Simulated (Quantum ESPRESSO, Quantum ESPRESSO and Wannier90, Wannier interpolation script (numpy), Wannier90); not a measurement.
**Strain and the Hall conductivities of FePt**

How sensitive is the Hall response of FePt to the lattice?

Calculated with Quantum ESPRESSO and Wannier90; PBE, plane waves, spinors with spin–orbit coupling; Wannier interpolation.

## 1. Set-up

It takes space group P4/mmm (No. 123, tetragonal). The conventional cell has a = 2.724 Å, b = 2.724 Å, c = 3.720 Å, α = 90.00°, β = 90.00°, γ = 90.00°. Fe has 8 Pt at 2.68 Å and 4 Fe at 2.72 Å nearest. Nearest to Pt lie 8 Fe at 2.68 Å and 4 Pt at 2.72 Å. Farther neighbours are not listed.

The cell is taken from the Crystallography Open Database. 

## 2. SCF on spinors, Quantum ESPRESSO

Anomalous and spin Hall currents need spin–orbit coupling here, so the states are spinors from the start. The run fixes the density and the energy scale for the windows of the Wannier step. With the coupling on, the direction of the moments lowers the symmetry and decides which components may be finite.

Starting order: parallel moments, majority spin along (0.00, 0.00, 1.00).

File scf.in:

```
&control
  calculation = 'scf', prefix = 'w', outdir = './tmp', pseudo_dir = './pseudo'
/
&system
  ibrav = 0, nat = 2, ntyp = 2
  ecutwfc = 77
  occupations = 'smearing', smearing = 'fd', degauss = 0.003675
  nbnd = 55
  noncolin = .true., lspinorb = .true.
  starting_magnetization(1) = 0.281, angle1(1) = 0.0000, angle2(1) = 0.0000
/
&electrons
  conv_thr = 1e-09, mixing_beta = 0.4, mixing_mode = 'plain', electron_maxstep = 100
/
CELL_PARAMETERS angstrom
 2.72350000 0.00000000 0.00000000
 0.00000000 2.72350000 0.00000000
 0.00000000 0.00000000 3.72000000
ATOMIC_SPECIES
 Fe 1.0 Fe.upf
 Pt 1.0 Pt.upf
ATOMIC_POSITIONS crystal
 Fe 0.00000000 0.00000000 0.00000000
 Pt 0.50000000 0.50000000 0.50000000
K_POINTS automatic
 8 8 6 0 0 0
```

Command:

```bash
> OMP_NUM_THREADS=1 mpirun -n 8 pw.x -nk 8 -in scf.in > scf.out
```

The log of the run:

```text
[excerpt: banner, timings and solver notes left out]
Program PWSCF v.7.5 starts
     bravais-lattice index     =            0
     lattice parameter (alat)  =       5.1467  a.u.
     unit-cell volume          =     186.2063 (a.u.)^3
     number of atoms/cell      =            2
     number of atomic types    =            2
     number of electrons       =        34.00
     number of Kohn-Sham states=           55
[...]
Called by *egterg:
     Called by h_psi:
                                        0.00s GPU  (     375 calls)
     General routines
     Parallel routines
=------------------------------------------------------------------------------=
   JOB DONE.
=------------------------------------------------------------------------------=
=------------------------------------------------------------------------------=
   JOB DONE.
=------------------------------------------------------------------------------=
[key lines of the parts left out:]
total magnetization       =    -0.00    -0.00     3.36 Bohr mag/cell
!    total energy              =    -512.30973995 Ry
the Fermi energy is    20.6895 ev
convergence has been achieved in  12 iterations
```

It took 65 s on 8 MPI ranks of Arm Neoverse N1, shared host; 8.6 min of CPU time.

Read from the output:

- Fermi energy: 20.69 eV
- magnetization: 0, 0, 3.36 μB
- absolute magnetization: 3.54 μB

The run ends ferromagnetic, in the typed pattern.

## 3. Non-self-consistent run

This interface needs every point of a uniform mesh, without symmetry, and many empty states for the outer window.

File nscf.in:

```
&control
  calculation = 'nscf', prefix = 'w', outdir = './tmp', pseudo_dir = './pseudo', verbosity = 'low'
/
&system
  ibrav = 0, nat = 2, ntyp = 2
  ecutwfc = 77
  occupations = 'smearing', smearing = 'fd', degauss = 0.003675
  nbnd = 90
  noncolin = .true., lspinorb = .true.
  starting_magnetization(1) = 0.281, angle1(1) = 0.0000, angle2(1) = 0.0000
  nosym = .true., noinv = .true.
/
&electrons
  conv_thr = 1e-09, mixing_beta = 0.4, mixing_mode = 'plain', electron_maxstep = 100, diago_full_acc = .true.
/
CELL_PARAMETERS angstrom
 2.72350000 0.00000000 0.00000000
 0.00000000 2.72350000 0.00000000
 0.00000000 0.00000000 3.72000000
ATOMIC_SPECIES
 Fe 1.0 Fe.upf
 Pt 1.0 Pt.upf
ATOMIC_POSITIONS crystal
 Fe 0.00000000 0.00000000 0.00000000
 Pt 0.50000000 0.50000000 0.50000000
K_POINTS crystal
100
 0.0000000000 0.0000000000 0.0000000000 0.01000000
 0.0000000000 0.0000000000 0.2500000000 0.01000000
 0.0000000000 0.0000000000 0.5000000000 0.01000000
 ... (the rest of the uniform mesh)
```

Command:

```bash
> OMP_NUM_THREADS=1 mpirun -n 8 pw.x -nk 8 -in nscf.in > nscf.out
```

The log of the run:

```text
[excerpt: banner, timings and solver notes left out]
[banner, memory and clock lines left out]
     bravais-lattice index     =            0
     lattice parameter (alat)  =       5.1467  a.u.
     unit-cell volume          =     186.2063 (a.u.)^3
     number of atoms/cell      =            2
     number of atomic types    =            2
     number of electrons       =        34.00
     number of Kohn-Sham states=           90
     kinetic-energy cutoff     =      77.0000  Ry
     charge density cutoff     =     308.0000  Ry
[...]
new r_m :   0.4055 (alat units)  2.0870 (a.u.) for type    2
     The potential is recalculated from file :
     ./tmp/w.save/charge-density
     Starting wfcs are   40 randomized atomic wfcs +   50 random wfcs
     Band Structure Calculation
     End of band structure calculation
     Number of k-points >= 100: set verbosity='high' to print the bands.
     the Fermi energy is    20.7068 ev
     (compare with:    20.6895 eV, computed in scf)
     XML data file, pseudopotentials, collected wavefunctions
                                        0.00s GPU  (     444 calls)
                                        0.00s GPU  (     444 calls)
```

The job ended after 2.2 min (8 MPI ranks; 18 min of CPU time).

## 4. Overlaps, projections and spin matrices

Overlaps between neighbouring points give spreads and the position operator; the spin matrices serve the spin current.

File pw2wan.in:

```
&inputpp
  outdir = './tmp', prefix = 'w', seedname = 'w'
  write_mmn = .true., write_amn = .true., write_spn = .true., spn_formatted = .true.
/
```

Command:

```bash
> OMP_NUM_THREADS=1 mpirun -n 8 pw2wannier90.x -in pw2wan.in > pw2wannier90.out
```

The log of the run:

```text
[excerpt: banner, timings and solver notes left out]
[banner, memory and clock lines left out]
     Reading nscf_save data
     ./tmp/w.save/
     IMPORTANT: XC functional enforced from input :
     Exchange-correlation= PBE
                           (   1   4   3   4   0   0   0)
     Any further DFT definition will be discarded
     Please, verify this is what you really want
     Reading collected, re-writing distributed wavefunctions
      Spin CASE ( non-collinear )
  Wannier mode is: standalone
  -----------------
  *** Reading nnkp
  -----------------
[...]
0.000000    0.000000    0.000000  1  1  1    1.000000
[... cut ...]
  *** Compute  A projections
  Number of local k points =      100
  AMN calculated
  ---------------
  *** Compute  M
  ---------------
  Number of local k points =      100
  MMN calculated
  ------------------
  *** Compute  Spin
  ------------------
  Number of local k points =      100
  SPIN calculated
  *** Orbital terms are not computed
  *** SHC terms are not computed
  ----------------
  *** Write bands
  ----------------
  *** Plot info is not printed
  *** Parity info is not printed
  ------------
  *** Stop pp
  ------------
     Internal routines:
     Internal routines:
```

Wall time 33 s (8 MPI ranks).

## 5. Wannier90

The subspace is chosen for smoothness across the zone with the frozen states kept; with no localisation steps the functions are the projections of the trial orbitals on that subspace.

File w.win:

```
num_wann = 36
num_bands = 74
exclude_bands = 1-16
dis_win_max = 65.37
dis_froz_max = 23.69
dis_num_iter = 40
dis_conv_tol = 1e-7
dis_mix_ratio = 0.8
num_iter = 0
conv_tol = 1e-6
conv_window = 4
num_print_cycles = 50
guiding_centres = true
spinors = true
spn_formatted = true
write_u_matrices = true
begin projections
f=0.000000,0.000000,0.000000:s;p;d
f=0.500000,0.500000,0.500000:s;p;d
end projections
begin unit_cell_cart
ang
 2.72350000 0.00000000 0.00000000
 0.00000000 2.72350000 0.00000000
 0.00000000 0.00000000 3.72000000
end unit_cell_cart
begin atoms_frac
Fe 0.00000000 0.00000000 0.00000000
Pt 0.50000000 0.50000000 0.50000000
end atoms_frac
mp_grid = 5 5 4
begin kpoints
 0.0000000000 0.0000000000 0.0000000000
 0.0000000000 0.0000000000 0.2500000000
 0.0000000000 0.0000000000 0.5000000000
 ... (the rest of the uniform mesh)
end kpoints
```

Command:

```bash
> OMP_NUM_THREADS=1 mpirun -n 8 wannier90.x w > wannier90.out
```

The log of the run:

```text
[excerpt: banners, tables of k-points and intermediate centres left out]
                                    SYSTEM
                                    ------
                              Lattice Vectors (Ang)
                    a_1     2.723500   0.000000   0.000000
                    a_2     0.000000   2.723500   0.000000
                    a_3     0.000000   0.000000   3.720000
                   Unit Cell Volume:      27.59292  (Ang^3)
                        Reciprocal-Space Vectors (Ang^-1)
                    b_1     2.307026   0.000000   0.000000
[...]
 All done: wannier90 exiting
```

Wannier90's subspace iteration was stopped at its cap, which is common practice; the check of the interpolation is the first test of the model.

Read from the output:

```yaml
gauge_invariant_spread: 24.16 Å²
diagonal_spread: 4.95e-4 Å²
off_diagonal_spread: 18.69 Å²
total_spread: 42.84 Å²
```

Interpolated by postw90 (geninterp) along a path through the zone, the model misses the run's bands near the Fermi energy by 18 meV r.m.s. (130 meV at most).

## 6. Sums over the zone

Now the model is summed over the zone. Several meshes show the convergence; the finer ones use the symmetry of the state to skip equivalent points.

A script takes Wannier90's subspace and gauge as they are, with no iterations of its own, and reads the exact spin matrices. Pairs of states closer than 0.02 eV are damped in the spin and orbital sums (the key broadening serves the optics alone). Meshes are rounded to multiples of the Wannier mesh, and the results are averaged over the point group, which imposes its zeros and equalities. Vectors are given as (σ_yz, σ_zx, σ_xy). The axis is that of the majority spin, which the programs print as a positive magnetization (up less down electrons); the magnetic moment of electrons points against their spin, so papers that count along it give the other sign.

File berry.in:

```
seed = w
model = wannier90
reduce_mesh = true
fermi_energy = 20.68951
temperature = 300
threads = 8
electrons = 18
moments = 0.000 -0.000 3.030  -0.000 -0.000 0.396
meshes = 35 35 28  75 75 60  110 110 88
outer_window = 10.87 65.37
frozen_window = 10.87 23.69
broadening = 0.1
plane = -0.0 -0.5 -0.5  0 1 0  0 0 1
plane_points = 61
node_window = 0.2
node_mesh = 14
```

Command:

```bash
> python berry.py berry.in
```

The log of the run:

```text
Wannier interpolation of Berry-phase quantities

 bands 74, functions 36, k-points 100 (5 5 4), neighbours 6
 states in the outer window: 66 to 72; frozen: 20 to 24
 subspace: Omega_I = 24.1572 A^2 [...]; least singular value of the projections 1.56e-01; [...]; share on the trial orbitals 0.9885
 total spread 42.8443 A^2
   n      centre (A)                     spread (A^2)
   1    0.0000    0.0000    0.0000     1.5740
   2    0.0000    0.0000    0.0000     1.6369
   3    0.0000    0.0000    0.0000     1.6278
   4    0.0000    0.0000    0.0000     1.7117
   5    0.0000    0.0000    0.0000     1.5980
   6    0.0000    0.0000    0.0000     1.6613
[...]
sums are averaged over 16 operations of the point group (8 with time reversal)
 Fermi level of the model for 18 electrons at 300 K: 20.7543 eV (+65 meV from the typed one)
 model ready after 18 s

 anomalous Hall conductivity at the Fermi level (S/cm)
   mesh            T = 0: yz          zx          xy    |  T: yz          zx          xy       seconds   points summed
   35   35   28          0.0         0.0      -847.6  |         0.0         0.0      -818.5      27.9     34300
   75   75   60          0.0         0.0      -801.9  |         0.0         0.0      -818.7      22.8     28800
  110  110   88          0.0         0.0      -816.8  |         0.0         0.0      -825.2      72.8     93600
 mesh 35 35 28: spin Hall z:xy x:yz y:zx     352.2     871.6     295.0; orbital    1466.4     954.4    1003.6; Nernst   0.000   0.000  -0.543
 mesh 75 75 60: spin Hall z:xy x:yz y:zx     348.1     923.8     286.5; orbital    1445.5     989.2    1008.3; Nernst   0.000   0.000  -0.291
 mesh 110 110 88: spin Hall z:xy x:yz y:zx     343.5     940.0     287.6; orbital    1446.8     998.6    1010.7; Nernst   0.000   0.000  -0.551
 largest part removed by the averaging on the shifted mesh 35 35 28 (noise of model and mesh): ahc 2, shc 111, ohc 56

 at the Fermi level, T = 300 K: states below 18.000, density of states 1.340 /eV a cell
 anomalous Nernst conductivity yz zx xy (A/(m K)):     0.000     0.000    -0.551
 plasma energies xx yy zz (eV):    6.473    6.473    5.538
 spin moment of the model (muB):    0.000    0.000    3.330
 orbital moment about the atoms (muB):   0.0000   0.0000   0.1467
 spin Hall conductivity ((hbar/e) S/cm); rows current, columns field
   x         0.0        0.0        0.0
             0.0        0.0      940.0
             0.0     -287.6        0.0
   y         0.0        0.0     -940.0
             0.0        0.0        0.0
           287.6        0.0        0.0
   z         0.0      343.5        0.0
          -343.5        0.0        0.0
             0.0        0.0        0.0
 orbital (atom-centred) Hall conductivity ((hbar/e) S/cm); rows current, columns field
   x         0.0        0.0        0.0
             0.0        0.0      998.6
             0.0    -1010.7        0.0
   y         0.0        0.0     -998.6
             0.0        0.0        0.0
          1010.7        0.0        0.0
   z         0.0     1446.8        0.0
         -1446.8        0.0        0.0
             0.0        0.0        0.0
[...]
curvature map on 61 x 61 points: largest |Omega| x y z (A^2)        0.0      264.5      384.7

 touching points of neighbouring bands within 0.2 eV: 9 found (8 s; the search isn't exhaustive)
    k (fractional)              lower band  E-EF (eV)  Chern number
  -0.2568  -0.2568  -0.1263       18       0.167 line or unresolved
   0.2568   0.2568   0.1263       18       0.167 line or unresolved
   0.2568   0.2568  -0.1263       18       0.167 line or unresolved
   0.2568  -0.2568   0.1263       18       0.167 line or unresolved
  -0.2568   0.2568   0.1263       18       0.167 line or unresolved
   0.2568  -0.2568  -0.1263       18       0.167 line or unresolved
  -0.2568   0.2568  -0.1263       18       0.167 line or unresolved
  -0.2568  -0.2568   0.1263       18       0.167 line or unresolved
   0.0000   0.0000  -0.2042       19       0.077       +1

 done after 160 s
```

It took 2.7 min on 8 threads; peak memory 0.46 GiB; 18 min of CPU time.

Counting electrons on the dense mesh moves the Fermi energy by +65 meV from the typed one; the mesh and smearing of the self-consistent run and the miss of the model all enter. All sums of the script use the moved value.

The model follows the run's bands within 1.5 eV of the Fermi energy to 18 meV r.m.s. and 130 meV at worst, inside the 50 and 400 meV that were set as limits.

On the meshes from coarse to fine the Hall conductivity along the spin axis at 300 K reads -819, -819 and -825 S/cm. The last step changes it by under 1 %, so at the Fermi energy the sum has settled for this model.

On the meshes from coarse to fine the spin Hall component z:xy at 300 K reads 352, 348 and 344 (hbar/e) S/cm. The last step changes it by about 1 %, so at the Fermi energy the sum has settled for this model.

T = 300 K, mesh [110, 110, 88]. The anomalous Hall conductivity, xy by shift of the Fermi energy, zero at the neutral filling:

| shift of the Fermi energy (eV) | anomalous Hall conductivity, xy (S/cm) |
| --- | --- |
| -1.50 | -1232 |
| -1.40 | -1398 |
| -1.35 | -1530 |
| -1.25 | -1629 |
| -1.20 | -1445 |
| -1.10 | -1394 |
| -1.00 | -1581 |
| -0.95 | -1494 |
| -0.85 | -1807 |
| -0.75 | -2135 |
| -0.70 | -2066 |
| -0.60 | -2157 |
| -0.55 | -1984 |
| -0.45 | -1419 |
| -0.35 | -1186 |
| -0.30 | -1140 |
| -0.20 | -1044 |
| -0.10 | -923 |
| -0.05 | -867 |
| 0.00 | -825 |
| 0.05 | -792 |
| 0.10 | -760 |
| 0.20 | -668 |
| 0.30 | -560 |
| 0.35 | -480 |
| 0.45 | -86.7 |
| 0.55 | 258 |
| 0.60 | 102 |
| 0.70 | -98.9 |
| 0.75 | -52.1 |
| 0.85 | -210 |
| 0.95 | -45.3 |
| 1.00 | 267 |
| 1.10 | 797 |
| 1.20 | 1109 |
| 1.25 | 1123 |
| 1.35 | 1122 |
| 1.40 | 1086 |
| 1.50 | 824 |

T = 300 K, mesh [110, 110, 88]. Spin Hall conductivity, z:xy against shift of the Fermi energy, zero at the neutral filling:

shift of the Fermi energy (eV), spin Hall conductivity, z:xy ((hbar/e) S/cm) and a bar from the least value:
```
    -1.50        485 #######
    -1.35        973 ##############################
    -1.20        740 ###################
    -1.05        542 ##########
    -0.95        460 ######
    -0.80        472 #######
    -0.65        863 #########################
    -0.50        888 ##########################
    -0.35        571 ###########
    -0.20        429 #####
    -0.05        356 #
     0.00        344 #
     0.05        335 
     0.20        325 
     0.35        337 #
     0.50        388 ###
     0.65        397 ###
     0.80        443 #####
     0.95        574 ############
     1.05        631 ##############
     1.20        642 ###############
     1.35        690 #################
     1.50        691 #################
```

## 7. The state with spin–orbit coupling, Quantum ESPRESSO

The cell is changed (axial strain -0.040, counted from the unstrained cell), and the chain is run anew.

Starting order: parallel moments, majority spin along (0.00, 0.00, 1.00).

The cell differs from the one that the last finished run ended in (a 2.724 → 2.780 Å, b 2.724 → 2.780 Å, c 3.720 → 3.571 Å).

scf.in: that of step 2 with these lines changed.

```diff
@@ -15,5 +15,5 @@
 CELL_PARAMETERS angstrom
- 2.72350000 0.00000000 0.00000000
- 0.00000000 2.72350000 0.00000000
- 0.00000000 0.00000000 3.72000000
+ 2.77966055 0.00000000 0.00000000
+ 0.00000000 2.77966055 0.00000000
+ 0.00000000 0.00000000 3.57120000
 ATOMIC_SPECIES
```

Command:

```bash
> OMP_NUM_THREADS=1 mpirun -n 8 pw.x -nk 8 -in scf.in > scf.out
```

The log of the run:

```text
[excerpt: banner, timings and solver notes left out]
[banner, memory and clock lines left out]
     bravais-lattice index     =            0
     lattice parameter (alat)  =       5.2528  a.u.
     unit-cell volume          =     186.2063 (a.u.)^3
     number of atoms/cell      =            2
     number of atomic types    =            2
     number of electrons       =        34.00
[...]
xc contribution           =     -83.31434825 Ry
     ewald contribution        =    -368.98081222 Ry
     total magnetization       =    -0.00     0.00     3.40 Bohr mag/cell
     absolute magnetization    =     3.57 Bohr mag/cell
     convergence has been achieved in  12 iterations
     XML data file, charge density, pseudopotentials, collected wavefunctions
                                        0.00s GPU  (     370 calls)
                                        0.00s GPU  (     370 calls)
[key lines of the parts left out:]
!    total energy              =    -512.30662632 Ry
the Fermi energy is    20.8310 ev
```

Elapsed: 72 s, on 8 MPI ranks; 9.5 min of CPU time.

This step gave:

```
Fermi energy           : 20.83 eV
magnetization          : 0, 0, 3.4 μB
absolute magnetization : 3.57 μB
```

The run ends ferromagnetic, in the typed pattern.

(Part 1 of 2 ends here.)

[Logs and program files are shortened in this print: banners, set-up blocks, solver, clock and traceback lines can be left out without a mark of their own.]

[Logs are printed without paths, hosts, clocks, repeated set-up lines and the standing remarks that a program may print on its own settings, such as how far it seeks lower states.]

[Hosts, paths, dates, database ids (printed as entryN), source tags and the programs' standing remarks are cut or masked in the printed files.]

[Where a cell is said to come from a database of computed structures, the database is the Materials Project.]

[Lattice constants of own cells that a recipe calls measured were typed without a cited source.]
